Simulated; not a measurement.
# AlP: convergence and level of theory in optics

Settings are changed, step by step, from a base run on AlP. The cell comes from an older database entry, whose edges can differ from later determinations, mostly by under a per cent.

Main program and level: unnamed code; DFT, PBE, plane-wave PAW, default files, scalar-relativistic, independent-particle optical response without local fields.

The database entry behind the starting cell differs from later determinations by our own check (0.1 to 0.3 % short, probably kX units), so it need not match the best structure at ambient conditions.

## 1. The structure

Symmetry: F-43m, No. 216, cubic system. Conventional cell: a = 5.451 Å, b = 5.451 Å, c = 5.451 Å, α = 90.00°, β = 90.00°, γ = 90.00°. P has 4 Al at 2.36 Å nearest. Nearest to Al lie 4 P at 2.36 Å. Farther neighbours are not listed.

## 2. Spectrum

The spectrum is a sum over vertical transitions between filled and empty bands at the fixed density, so many empty bands are needed.

input.yaml reads:

```yaml
crystal:
  lattice:
    - [0.0, 2.7255, 2.7255]
    - [2.7255, 0.0, 2.7255]
    - [2.7255, 2.7255, 0.0]
  atoms:
    - { symbol: P, position: [0.75, 0.75, 0.75] }
    - { symbol: Al, position: [0.0, 0.0, 0.0] }
kpoints:
  mp_grid: { grid: [7, 7, 7] }
scf:
  occupations: { method: fixed }
hamiltonian:
  xc: pbe
  pseudopotentials: { kind: paw }
output:
  optics:
    e_range: [0, 30]
    de: 0.05
    sigma: 0.2
    nscf_kmesh: { grid: [10, 10, 10] }
    bands: auto
```

Command:

```bash
> dft run input.yaml --threads 2 --pin off --max-ram 5120MiB --backend cpu --events-out ev --progress --plain --runs-dir out
```

Numbers of over 12 decimals in the logs are rounded to 6 here.

The program printed:

```text
[...]
Crystal: 2 atoms, lattice volume = 40.492 Å³
Basis set: ecut = 420 eV, 749 PW (Γ)
Bands: 8, of which v1, the nominal top of the filled ones, is band 4 counted from 1 (3 counted from 0)
[...]
Space group: F-43m (ITA 216), of the structure as read, at distance tolerance 3.4e-5 Å
k-points: 20 of 343 (time reversal used)
[...]
preconditioner: auto → none  [insulator: Δε(μ)=1.686 eV  Ē_g=9.996 eV  n_scr=8 (ndim 8)  ℏωp=16.5 eV  f_vac=0.000  ε∞_Penn≈3.7]
[...]
SCF 1 converged in 7 iterations: F = -1294.430770 eV  dr2 = 4.69e-12
[...]
SCF converged after 7 iterations
Free energy (F): -1294.430770 eV
[...]
Fermi energy:    5.093856 eV
[...]
(head of the table of spectra)
# eps_inf(xx yy zz) = 8.709015 8.709015 8.709015
# eps_inf_bands = all
# eps_inf_summed_bands(xx yy zz) = 8.701770 8.701770 8.701770
# eps_inf_completed(xx yy zz) = 8.709015 8.709015 8.709015
# k_sum = mesh_cells
# eps2_relative_error = 0.0009
# eps_inf_relative_error = 0.0037
# f_sum_n_eff(xx yy zz) = 7.071143 7.071143 7.071143 of n_electrons = 8.000000
# f_sum_n_eff_momentum_only(xx yy zz) = 8.387546 8.387546 8.387546
# n_bands = 24
# n_bands_set_by = photon_energy
# valid_up_to_ev = 27.480114
# evaluated_top_ev = 44.800000
# all_electron_strengths = true
# band_completion = completed
# lanczos_steps = 7
# wanted_up_to_ev = 21.652678
# change_inside_cells = 0.0002 (estimated)
```

The job ended after 10 s (2 threads of Arm Neoverse V1, shared host; peak memory 0.4 GiB).

Numbers from this step:

* electronic dielectric constant ε∞, mean over x, y and z (by symmetry where fewer were run): 8.709
* absorption onset, first axis (α over 10⁴ cm⁻¹, or the direct gap if that lies higher): 3.350 eV
* main peak of Im epsilon, first axis: 4.515 eV
* centre of weight of the strongest loss peak in the window: 17.03 eV
* photocurrent from vertical transitions in a film 500 nm thick on a perfect mirror (two passes), AM1.5G, no front reflection, all carriers collected: 0.6742 mA/cm²
* least direct gap on the mesh: 3.350 eV
* bands summed: 24
* spectra valid up to: 27.48 eV
* program's estimate of the k-sum error in Im epsilon: 0.09 %
* electrons in the f-sum: 7.071

Im ε, any direction against photon energy; read off at these points:

```csv
photon energy (eV),"Im ε, any direction"
3.0,0.00133
3.5,1.55
4.0,16.9
4.5,35.5
5.0,16.5
5.5,16.2
6.0,10.1
6.5,7.11
7.0,5.16
7.5,3.90
8.0,3.14
8.5,2.41
9.0,2.07
9.5,1.52
10.0,1.25
10.5,1.000
11.0,0.731
11.5,0.553
12.0,0.517
12.5,0.450
13.0,0.356
13.5,0.301
14.0,0.260
14.5,0.256
15.0,0.255
15.5,0.231
16.0,0.198
16.5,0.169
17.0,0.145
17.5,0.116
18.0,0.111
18.5,0.0873
19.0,0.0716
19.5,0.0639
20.0,0.0569
20.5,0.0597
21.0,0.0544
21.5,0.0504
22.0,0.0516
22.5,0.0427
23.0,0.0354
23.5,0.0307
24.0,0.0304
24.5,0.0296
25.0,0.0322
25.5,0.0160
26.0,0.0169
```

The Im ε, any direction has its highest peak at 4.5 eV. 

## 3. Spin-orbit coupling

Does spin-orbit coupling matter here? It needs spinor wave functions, so it costs several times more.

This step: DFT, PBE, plane-wave PAW, default files, with spin-orbit coupling, independent-particle optical response without local fields.

input.yaml, the sections that differ from step 2:

```yaml
hamiltonian:
  xc: pbe
  pseudopotentials: { kind: paw_fr }
magnetization:
  noncollinear: true
  spin_orbit: true
output:
  optics:
    e_range: [0, 15]
    de: 0.05
    sigma: 0.2
    nscf_kmesh: { grid: [10, 10, 10] }
    bands: { spectra_wanted_up_to: 15 }
# crystal, kpoints, scf: as in step 2
```

The program printed:

```text
[...]
Crystal: 2 atoms, lattice volume = 40.492 Å³
Basis set: ecut = 420 eV, 749 PW (Γ)
Bands: 16, of which v1, the nominal top of the filled ones, is band 8 counted from 1 (7 counted from 0)
[...]
k-points: 20 of 343 (time reversal used)
[...]
SCF 1 converged in 8 iterations: F = -1294.435687 eV  dr2 = 4.72e-12
[...]
SCF converged after 8 iterations
Magnetization: |M| = 0.0000 μB,  M = (+0.0000, +0.0000, +0.0000) μB
[...]
Free energy (F): -1294.435687 eV
[...]
Fermi energy:    5.113902 eV
[...]
(head of the table of spectra)
# eps_inf(xx yy zz) = 8.709147 8.709147 8.709147
# eps_inf_bands = all
# eps_inf_summed_bands(xx yy zz) = 8.699459 8.699459 8.699459
# eps_inf_completed(xx yy zz) = 8.709147 8.709147 8.709147
# k_sum = mesh_cells
# eps2_relative_error = 0.0009
# eps_inf_relative_error = 0.0037
# f_sum_n_eff(xx yy zz) = 7.005697 7.005697 7.005697 of n_electrons = 8.000000
# f_sum_n_eff_momentum_only(xx yy zz) = 8.309064 8.309064 8.309064
# n_bands = 38
# n_bands_set_by = photon_energy
# valid_up_to_ev = 21.498953
# evaluated_top_ev = 37.450000
# all_electron_strengths = true
# band_completion = completed
# lanczos_steps = 7
# wanted_up_to_ev = 15.000000
# change_inside_cells = 0.0001 (estimated)
```

Elapsed: 47 s, on 2 threads; peak memory 0.64 GiB; 93 s of CPU time.

Read-outs, printed or worked out from the files:

- absorption onset, first axis (α over 10⁴ cm⁻¹, or the direct gap if that lies higher): 3.330 eV
- photocurrent from vertical transitions in a film 500 nm thick on a perfect mirror (two passes), AM1.5G, no front reflection, all carriers collected: 0.7073 mA/cm²
- least direct gap on the mesh: 3.330 eV
- bands summed: 38
- spectra valid up to: 21.50 eV
- electrons in the f-sum: 7.006

The runs together. Im ε against photon energy; read off at these points:

```csv
photon energy (eV),base run,spin-orbit coupling
3.0,0.00133,0.00152
4.0,16.9,16.9
4.5,35.5,35.5
5.0,16.5,16.5
5.6,16.2,16.2
6.0,10.1,10.1
7.0,5.16,5.16
8.0,3.14,3.14
9.0,2.07,2.07
10.0,1.25,1.25
11.0,0.731,0.731
12.0,0.517,0.517
13.0,0.356,0.356
14.0,0.260,0.260
15.0,0.255,0.255
16.0,0.198,-
17.0,0.145,-
18.0,0.111,-
19.0,0.0716,-
20.0,0.0569,-
21.0,0.0544,-
22.0,0.0516,-
23.0,0.0354,-
24.0,0.0304,-
25.0,0.0322,-
26.0,0.0169,-
```

ε∞ stays at 8.71, the least direct gap goes from 3.35 to 3.33 eV, the onset goes from 3.35 to 3.33 eV and the main peak stays at 4.52 eV, at 4.7 times the base run's time.

## 4. Norm-conserving files

Against step 2, at the same geometry, the potentials and the cutoff change.

Another family of potentials for the same physics.

This step: DFT, PBE, plane waves, norm-conserving files, scalar-relativistic, independent-particle optical response without local fields.

input.yaml, the sections that differ from step 3:

```yaml
hamiltonian:
  xc: pbe
  pseudopotentials: { kind: nc }
output:
  optics:
    e_range: [0, 30]
    de: 0.05
    sigma: 0.2
    nscf_kmesh: { grid: [10, 10, 10] }
    bands: auto
# crystal, kpoints, scf: as in step 3
# magnetization: removed
```

The cutoff isn't typed and follows the default for these files.

The program printed:

```text
[...]
Crystal: 2 atoms, lattice volume = 40.492 Å³
Basis set: ecut = 598.650497 eV, 1363 PW (Γ)
Bands: 8, of which v1, the nominal top of the filled ones, is band 4 counted from 1 (3 counted from 0)
[...]
k-points: 20 of 343 (time reversal used)
[...]
SCF 1 converged in 6 iterations: F = -356.970935 eV  dr2 = 5.55e-8
[...]
SCF converged after 6 iterations
Free energy (F): -356.970935 eV
[...]
Fermi energy:    5.076517 eV
[...]
(head of the table of spectra)
# eps_inf(xx yy zz) = 8.717195 8.717195 8.717195
# eps_inf_bands = all
# eps_inf_summed_bands(xx yy zz) = 8.712259 8.712259 8.712259
# eps_inf_completed(xx yy zz) = 8.717195 8.717195 8.717195
# k_sum = mesh_cells
# eps2_relative_error = 0.0008
# eps_inf_relative_error = 0.0037
# f_sum_n_eff(xx yy zz) = 7.072342 7.072342 7.072342 of n_electrons = 8.000000
# f_sum_n_eff_momentum_only(xx yy zz) = 8.549093 8.549093 8.549093
# n_bands = 24
# n_bands_set_by = photon_energy
# valid_up_to_ev = 27.526464
# evaluated_top_ev = 44.800000
# band_completion = completed
# lanczos_steps = 7
# wanted_up_to_ev = 21.652678
# change_inside_cells = 0.0002 (estimated)
```

Run time: 9 s. Hardware: 2 threads; peak memory 0.37 GiB.

Numbers from this step:

- electronic dielectric constant ε∞, mean over x, y and z (by symmetry where fewer were run): 8.717
- absorption onset, first axis (α over 10⁴ cm⁻¹, or the direct gap if that lies higher): 3.326 eV
- main peak of Im epsilon, first axis: 4.514 eV
- centre of weight of the strongest loss peak in the window: 17.10 eV
- photocurrent from vertical transitions in a film 500 nm thick on a perfect mirror (two passes), AM1.5G, no front reflection, all carriers collected: 0.7226 mA/cm²
- least direct gap on the mesh: 3.326 eV
- bands summed: 24
- spectra valid up to: 27.53 eV
- program's estimate of the k-sum error in Im epsilon: 0.08 %
- electrons in the f-sum: 7.072

The runs together. The Im ε by photon energy; read off at these points:

```csv
photon energy (eV),base run,norm-conserving files
3.0,0.00133,0.00221
4.0,16.9,16.9
4.5,35.5,35.5
5.0,16.5,16.4
5.6,16.2,16.2
6.0,10.1,10.1
7.0,5.16,5.17
8.0,3.14,3.16
9.0,2.07,2.08
10.0,1.25,1.26
11.0,0.731,0.737
12.0,0.517,0.523
13.0,0.356,0.362
14.0,0.260,0.264
15.0,0.255,0.259
16.0,0.198,0.203
17.0,0.145,0.150
18.0,0.111,0.111
19.0,0.0716,0.0718
20.0,0.0569,0.0563
21.0,0.0544,0.0539
22.0,0.0516,0.0514
23.0,0.0354,0.0350
24.0,0.0304,0.0299
25.0,0.0322,0.0326
26.0,0.0169,0.0150
```

ε∞ hardly moves (8.709 to 8.717), the least direct gap goes from 3.35 to 3.33 eV, the onset goes from 3.35 to 3.33 eV and the main peak hardly moves (4.515 to 4.514 eV), at about the same cost.

## 5. Another setting tried

In this try the input is made faulty on purpose, to show what that does.

This step: DFT, PBE, plane-wave PAW, default files, scalar-relativistic, independent-particle optical response without local fields.

input.yaml, as its differences from that of step 4:

```diff
@@ -12,5 +12,6 @@
   occupations: { method: fixed }
+  max_iter: 60
 hamiltonian:
   xc: pbe
-  pseudopotentials: { kind: nc }
+  pseudopotentials: { kind: paw }
 output:
@@ -22 +23,2 @@
     bands: auto
+    nbands: 0.1
```

The program printed:

```text
Error: YAML parse error: error: line 24 column 5: unknown field `nbands`, expected one of e_range, de, sigma, scheme, scissors, drude_damping, nscf_kmesh, kdotp_interpolation, bands, direct_gap_floor, off_mesh_gap_check, smearing_carriers
  --> <input>:24:5
   |
22 |     nscf_kmesh: { grid: [10, 10, 10] }
23 |     bands: auto
24 |     nbands: 0.1
   |     ^ unknown field `nbands`, expected one of e_range, de, sigma, scheme, scissors, drude_damping, nscf_kmesh, kdotp_interpolation, bands, direct_gap_floor, off_mesh_gap_check, smearing_carriers
```

Wall time 0.01 s (2 threads); peak memory 0.09 GiB.

The run ended with an error.

The program's message: “Error: YAML parse error: error: line 24 column 5: unknown field `nbands`, expected one of e_range, de, sigma, scheme, scissors, drude_damping, nscf_kmesh, kdotp_interpolation, bands, direct_gap_floor, …”

The change that led to it: output.optics.nbands = 0.1.

The base run's input doesn't have this fault.

## 6. Sum at the mesh points, shifted, 10×10×10

Without k·p interpolation the sum runs over the mesh points alone, as most programs do it; it is cheaper and noisier.

input.yaml, the sections that differ from step 5:

```yaml
scf:
  occupations: { method: fixed }
output:
  optics:
    e_range: [0, 30]
    de: 0.05
    sigma: 0.2
    nscf_kmesh: { grid: [10, 10, 10], shift: [0.5, 0.5, 0.5] }
    kdotp_interpolation: "off"
    bands: auto
# crystal, kpoints, hamiltonian: as in step 5
```

The program printed:

```text
[...]
Crystal: 2 atoms, lattice volume = 40.492 Å³
Basis set: ecut = 420 eV, 749 PW (Γ)
Bands: 8, of which v1, the nominal top of the filled ones, is band 4 counted from 1 (3 counted from 0)
[...]
k-points: 20 of 343 (time reversal used)
[...]
SCF 1 converged in 7 iterations: F = -1294.430770 eV  dr2 = 4.69e-12
[...]
SCF converged after 7 iterations
Free energy (F): -1294.430770 eV
[...]
Fermi energy:    5.093856 eV
[...]
(head of the table of spectra)
# eps_inf(xx yy zz) = 8.709548 8.709548 8.709548
# eps_inf_bands = all
# eps_inf_summed_bands(xx yy zz) = 8.701876 8.701876 8.701876
# eps_inf_completed(xx yy zz) = 8.709548 8.709548 8.709548
# k_sum = mesh_points (output.optics.kdotp_interpolation: off)
# eps_inf_relative_error = 0.0006
# f_sum_n_eff(xx yy zz) = 7.059768 7.059768 7.059768 of n_electrons = 8.000000
# f_sum_n_eff_momentum_only(xx yy zz) = 8.376874 8.376874 8.376874
# n_bands = 23
# n_bands_set_by = photon_energy
# valid_up_to_ev = 26.140212
# evaluated_top_ev = 41.450000
# all_electron_strengths = true
# band_completion = completed
# lanczos_steps = 8
# wanted_up_to_ev = 21.652678
```

Elapsed: 7.7 s, on 2 threads; peak memory 0.32 GiB; 15 s of CPU time.

Numbers from this step:

| Quantity | Value |
| --- | --- |
| electronic dielectric constant ε∞, mean over x, y and z (by symmetry where fewer were run) | 8.710 |
| centre of weight of the strongest loss peak in the window | 17.05 eV |
| least direct gap on the mesh | 3.544 eV |
| bands summed | 23 |
| spectra valid up to | 26.14 eV |
| electrons in the f-sum | 7.060 |

The sum runs over mesh points 0.20 Å⁻¹ apart with no interpolation, so peaks are partly noise of the mesh and static values carry its error.

The runs together. The Im ε by photon energy; read off at these points:

```csv
photon energy (eV),base run,"sum at the mesh points, shifted, 10×10×10"
3.0,0.00133,3.7e-4
4.0,16.9,17.2
4.5,35.5,35.3
4.6,34.2,35.6
5.0,16.5,15.4
5.6,16.2,16.4
6.0,10.1,10.1
7.0,5.16,4.67
8.0,3.14,3.02
9.0,2.07,2.08
10.0,1.25,1.10
11.0,0.731,0.762
12.0,0.517,0.537
13.0,0.356,0.329
14.0,0.260,0.263
15.0,0.255,0.298
16.0,0.198,0.214
17.0,0.145,0.155
18.0,0.111,0.110
19.0,0.0716,0.0704
20.0,0.0569,0.0564
21.0,0.0544,0.0489
22.0,0.0516,0.0499
23.0,0.0354,0.0355
24.0,0.0304,0.0302
25.0,0.0322,0.0296
26.0,0.0169,-
```

ε∞ stays at 8.71, the least direct gap goes from 3.35 to 3.54 eV and the centre of weight of the strongest loss peak stays at 17.0 eV, in 77 % of the base run's time.

## 7. Sum at the mesh points, 10×10×10

How good is the plain sum over mesh points?

input.yaml, as its differences from that of step 6:

```diff
@@ -20,3 +20,3 @@
     sigma: 0.2
-    nscf_kmesh: { grid: [10, 10, 10], shift: [0.5, 0.5, 0.5] }
+    nscf_kmesh: { grid: [10, 10, 10] }
     kdotp_interpolation: "off"
```

The program printed:

```text
[...]
Crystal: 2 atoms, lattice volume = 40.492 Å³
Basis set: ecut = 420 eV, 749 PW (Γ)
Bands: 8, of which v1, the nominal top of the filled ones, is band 4 counted from 1 (3 counted from 0)
[...]
k-points: 20 of 343 (time reversal used)
[...]
SCF 1 converged in 7 iterations: F = -1294.430770 eV  dr2 = 4.69e-12
[...]
SCF converged after 7 iterations
Free energy (F): -1294.430770 eV
[...]
Fermi energy:    5.093856 eV
[...]
(head of the table of spectra)
# eps_inf(xx yy zz) = 8.759590 8.759590 8.759590
# eps_inf_bands = all
# eps_inf_summed_bands(xx yy zz) = 8.752345 8.752345 8.752345
# eps_inf_completed(xx yy zz) = 8.759590 8.759590 8.759590
# k_sum = mesh_points (output.optics.kdotp_interpolation: off)
# eps_inf_relative_error = 0.0092
# f_sum_n_eff(xx yy zz) = 7.079988 7.079988 7.079988 of n_electrons = 8.000000
# f_sum_n_eff_momentum_only(xx yy zz) = 8.396604 8.396604 8.396604
# n_bands = 24
# n_bands_set_by = photon_energy
# valid_up_to_ev = 27.757403
# evaluated_top_ev = 43.850000
# all_electron_strengths = true
# band_completion = completed
# lanczos_steps = 7
# wanted_up_to_ev = 21.652678
```

It took 4.2 s on 2 threads; peak memory 0.28 GiB; 7.8 s of CPU time.

This step gave:

| Quantity | Value |
| --- | --- |
| electronic dielectric constant ε∞, mean over x, y and z (by symmetry where fewer were run) | 8.760 |
| centre of weight of the strongest loss peak in the window | 16.96 eV |
| least direct gap on the mesh | 3.350 eV |
| bands summed | 24 |
| spectra valid up to | 27.76 eV |
| electrons in the f-sum | 7.080 |

The sum runs over mesh points 0.20 Å⁻¹ apart with no interpolation, so peaks are partly noise of the mesh and static values carry its error.

The runs together. The Im ε by photon energy; read off at these points:

```csv
photon energy (eV),base run,"sum at the mesh points, 10×10×10"
2.50,0,0
3.00,0.00133,0.0193
3.50,1.55,3.55
4.00,16.9,14.9
4.40,33.2,33.6
4.50,35.5,32.4
5.00,16.5,18.9
5.50,16.2,17.9
6.00,10.1,8.56
6.50,7.11,7.16
7.00,5.16,3.36
7.50,3.90,4.05
8.00,3.14,3.52
8.50,2.41,2.94
9.00,2.07,0.979
9.50,1.52,2.14
10.00,1.25,0.838
10.50,1.000,1.28
11.00,0.731,0.648
11.50,0.553,0.408
12.00,0.517,0.642
12.50,0.450,0.552
13.00,0.356,0.330
13.50,0.301,0.250
14.00,0.260,0.192
14.50,0.256,0.285
15.00,0.255,0.314
15.50,0.231,0.287
16.00,0.198,0.191
16.50,0.169,0.138
17.00,0.145,0.154
17.50,0.116,0.104
18.00,0.111,0.155
18.50,0.0873,0.104
19.00,0.0716,0.0562
19.50,0.0639,0.0557
20.00,0.0569,0.0448
20.50,0.0597,0.0675
21.00,0.0544,0.0584
21.50,0.0504,0.0594
22.00,0.0516,0.0416
22.50,0.0427,0.0417
23.00,0.0354,0.0333
23.50,0.0307,0.0329
24.00,0.0304,0.0258
24.50,0.0296,0.0324
25.00,0.0322,0.0316
25.50,0.0160,0.0192
26.00,0.0169,0.0133
```

ε∞ goes from 8.71 to 8.76, the least direct gap stays at 3.35 eV and the centre of weight of the strongest loss peak stays at 17.0 eV, in 41 % of the base run's time.

## 8. Runs side by side

Missteps, static runs and runs along another axis are left out of this table.

Times are for 2 threads of Arm Neoverse V1, shared host. The series side by side:

```csv
no.,run,least direct gap on the mesh (eV),"electronic dielectric constant ε∞, mean over x, y and z (by symmetry where fewer were run)",time,memory (GiB)
1,spectrum,3.350,8.709,10 s,0.4
2,spin-orbit coupling,3.330,8.709,47 s,0.64
3,norm-conserving files,3.326,8.717,9 s,0.37
4,"sum at the mesh points, shifted, 10×10×10 (k not converged)",3.544,8.710,7.7 s,0.32
5,"sum at the mesh points, 10×10×10 (k not converged)",3.350,8.760,4.2 s,0.28
```

## 9. What came out

- electronic dielectric constant ε∞, mean over x, y and z (by symmetry where fewer were run) (independent particles): 8.71
- absorption onset, first axis (α over 10⁴ cm⁻¹, or the direct gap if that lies higher): 3.35 eV
- main peak of Im epsilon, first axis: 4.52 eV
- centre of weight of the strongest loss peak in the window, first axis: 17.0 eV
- photocurrent from vertical transitions in a film 500 nm thick on a perfect mirror (two passes), AM1.5G, no front reflection, all carriers collected: 0.674 mA/cm²

In words: ε∞ changes by under 1 % in “sum at the mesh points, 10×10×10”, “norm-conserving files”, “sum at the mesh points, shifted, 10×10×10” and “spin-orbit coupling”. Absorption passes 10⁴ cm⁻¹ from the direct gap on, 3.35 eV, in the ultraviolet, so the visible is passed. Across the runs of step 8 the least direct gap on the mesh runs from 3.33 eV (norm-conserving files) to 3.54 eV (sum at the mesh points, shifted, 10×10×10 (k not converged)), while the wall time spans a factor of 11. Excitons and phonon-assisted transitions are missing, and so are local fields; PBE gaps are as a rule too small, which pulls the onset down and ε∞ up. In the base run ε includes the program's bounded estimate of what the bands above those summed add.

[Logs are printed without paths, hosts, clocks, repeated set-up lines and the standing remarks that a program may print on its own settings, such as how far it seeks lower states.]

[Hosts, paths, dates, database ids (printed as entryN), source tags and the programs' standing remarks are cut or masked in the printed files.]
